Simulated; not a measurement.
An input for the program (In2S3 (R-3c)):

```yaml
crystal:
  lattice:
    - [3.2805, 1.8939975581, 5.8566666667]
    - [-3.2805, 1.8939975581, 5.8566666667]
    - [0.0, -3.7879951162, 5.8566666667]
  atoms:
    - { symbol: In, position: [0.3553784726, 0.3553784726, 0.3553784726] }
    - { symbol: In, position: [0.1446215274, 0.1446215274, 0.1446215274] }
    - { symbol: In, position: [0.6446215274, 0.6446215274, 0.6446215274] }
    - { symbol: In, position: [0.8553784726, 0.8553784726, 0.8553784726] }
    - { symbol: S, position: [0.5468948785, 0.9531051215, 0.25] }
    - { symbol: S, position: [0.25, 0.5468948785, 0.9531051215] }
    - { symbol: S, position: [0.9531051215, 0.25, 0.5468948785] }
    - { symbol: S, position: [0.4531051215, 0.0468948785, 0.75] }
    - { symbol: S, position: [0.75, 0.4531051215, 0.0468948785] }
    - { symbol: S, position: [0.0468948785, 0.75, 0.4531051215] }
kpoints:
  mp_grid: { grid: [2, 2, 2] }
hamiltonian:
  xc: lda
  pseudopotentials: { kind: all_electron }
scf:
  occupations: { method: fixed }
gw:
  n_empty_bands: 910
  ecut_chi: 150.0
  qp_bands: [v6, c3]
  qp_kpoints: [[0, 0, 0]]
  screening: { model: contour_deformation }
```

```sh
dft run input.yaml --threads 2 --pin off --max-ram 73728MiB --backend cuda --events-out ev --progress --plain --runs-dir out --devices 1 --max-vram 13GiB
```

Q: How long will it take on 1 × NVIDIA H100 80GB HBM3 (shared by 6 runs) with 2 threads of AMD EPYC 7R13 (Zen 3), shared host, and how much memory?

It took 2.3 min; on shared hardware allow 69 s to 4.6 min. Peak host memory was 9.1 GiB. The sizes that set the cost: 73581 plane waves a state, 4 irreducible k points, 1056 bands summed, 917 plane waves in the screening and 8 SCF cycles.

The screening grows as filled bands × empty bands × pairs of k points, times the square of the screening basis for the matrix.

[Paths, hosts, dates, memory and timing lines, banners, echoed tables and standing remarks are left out of the program output.]

[Logs are printed without paths, hosts, clocks, repeated set-up lines and the standing remarks that a program may print on its own settings, such as how far it seeks lower states.]

[Runs of the session that timed out or met a known fault of the program may be left out.]

[Cells called generated may have been cut or substituted from an entry of the Crystallography Open Database or the Materials Project.]

[Hosts, paths, dates, database ids (printed as entryN), source tags and the programs' standing remarks are cut or masked in the printed files.]
